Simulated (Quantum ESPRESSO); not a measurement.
Consider TlCl, space group Pm-3m.

The structure is cubic, space group Pm-3m (No. 221). The conventional cell has a = 3.693 Å, b = 3.693 Å, c = 3.693 Å, α = 90.00°, β = 90.00°, γ = 90.00°. Nearest to Tl lie 8 Cl at 3.20 Å. Cl has 8 Tl at 3.20 Å nearest. Farther neighbours and most contacts between anions are not listed.

```
CELL_PARAMETERS angstrom
3.69304 0.00000 0.00000
0.00000 3.69304 0.00000
0.00000 0.00000 3.69304
ATOMIC_POSITIONS crystal
Tl 0.00000 0.00000 0.00000
Cl 0.50000 0.50000 0.50000
```

Level of theory: DFT LDA, scalar-relativistic, plane waves, PseudoDojo norm-conserving pseudopotentials, in Quantum ESPRESSO 7.5. Run with cutoff 62 Ry, 6×6×6 k-mesh, fixed occupations, response threshold 1.00e-18, field response on, q point (0, 0, 0).

The database entry behind the starting cell differs from later determinations by our own check (0.1 to 0.3 % short, probably kX units), so it need not match the best structure at ambient conditions.

**Question.** Give the Born charge (rows field, columns displacement), before the sum rule at this level of theory.

Neutrality makes the Born charges add up to zero, which they do to 0.03 e. The most electronegative element, Cl, alone carries negative charge. Mean Born charge (rows field, columns displacement), before the sum rule: Tl1 2.13, Cl2 -2.16 e.

Born charge (rows field, columns displacement), before the sum rule (e), principal values of the symmetric part by kind of site:

```
atom  atoms with these values    low  middle   high   mean
 Tl1                        1   2.13    2.13   2.13   2.13
 Cl2                        1  -2.16   -2.16  -2.16  -2.16
```

In full for Tl1:

```
2.13 0.00 0.00
0.00 2.13 0.00
0.00 0.00 2.13
```

Measured cost of this study's runs, whether or not they are used above (TlCl, 2 atoms, k-mesh 6×6×6), on shared hosts:

| program | run | level | cutoff | hardware | runs | wall time |
| --- | --- | --- | --- | --- | --- | --- |
| Quantum ESPRESSO's pw.x | SCF | LDA | 62 Ry | 4 MPI ranks of Intel Xeon at 2.70GHz | 2 | 4.1 to 4.4 s each |
| Quantum ESPRESSO's pw.x | cell relaxation | LDA | 74 Ry | 4 MPI ranks of Intel Xeon at 2.70GHz | 1 | 37 s |
| Quantum ESPRESSO's ph.x | phonons by linear response | LDA | 62 Ry | 4 MPI ranks of Intel Xeon at 2.70GHz | 1 | 54 s |
| Quantum ESPRESSO's dynmat.x | zone-centre modes, IR and Raman | LDA | 62 Ry | 1 thread of Intel Xeon at 2.70GHz | 4 | 0.66 to 0.69 s each |
| Quantum ESPRESSO's pw.x | SCF | PBE | 60 Ry | 4 MPI ranks of Intel Xeon at 2.70GHz | 3 | 5.4 to 14 s each |
| Quantum ESPRESSO's pw.x | cell relaxation | PBE | 72 Ry | 4 MPI ranks of Intel Xeon at 2.70GHz | 1 | 35 s |
| Quantum ESPRESSO's ph.x | phonons by linear response | PBE | 60 Ry | 4 MPI ranks of Intel Xeon at 2.70GHz | 1 | 86 s |
| Quantum ESPRESSO's dynmat.x | zone-centre modes, IR and Raman | PBE | 60 Ry | 1 thread of Intel Xeon at 2.70GHz | 2 | 0.71 to 0.72 s each |
| Quantum ESPRESSO's pw.x | SCF | PBEsol | 62 Ry | 4 MPI ranks of Intel Xeon at 2.70GHz | 3 | 4.8 to 7.1 s each |
| Quantum ESPRESSO's pw.x | cell relaxation | PBEsol | 74 Ry | 4 MPI ranks of Intel Xeon at 2.70GHz | 1 | 31 s |
| Quantum ESPRESSO's ph.x | phonons by linear response | PBEsol | 62 Ry | 4 MPI ranks of Intel Xeon at 2.70GHz | 1 | 66 s |
| Quantum ESPRESSO's dynmat.x | zone-centre modes, IR and Raman | PBEsol | 62 Ry | 1 thread of Intel Xeon at 2.70GHz | 2 | 0.7 s each |

Each time is that of one step. Some steps read the files of earlier runs, which need not all be listed here.

[Host names and launcher messages were left out of these logs when they were recorded.]

[Logs are printed without paths, hosts, clocks, repeated set-up lines and the standing remarks that a program may print on its own settings, such as how far it seeks lower states.]

[Hosts, paths, dates, database ids (printed as entryN), source tags and the programs' standing remarks are cut or masked in the printed files.]
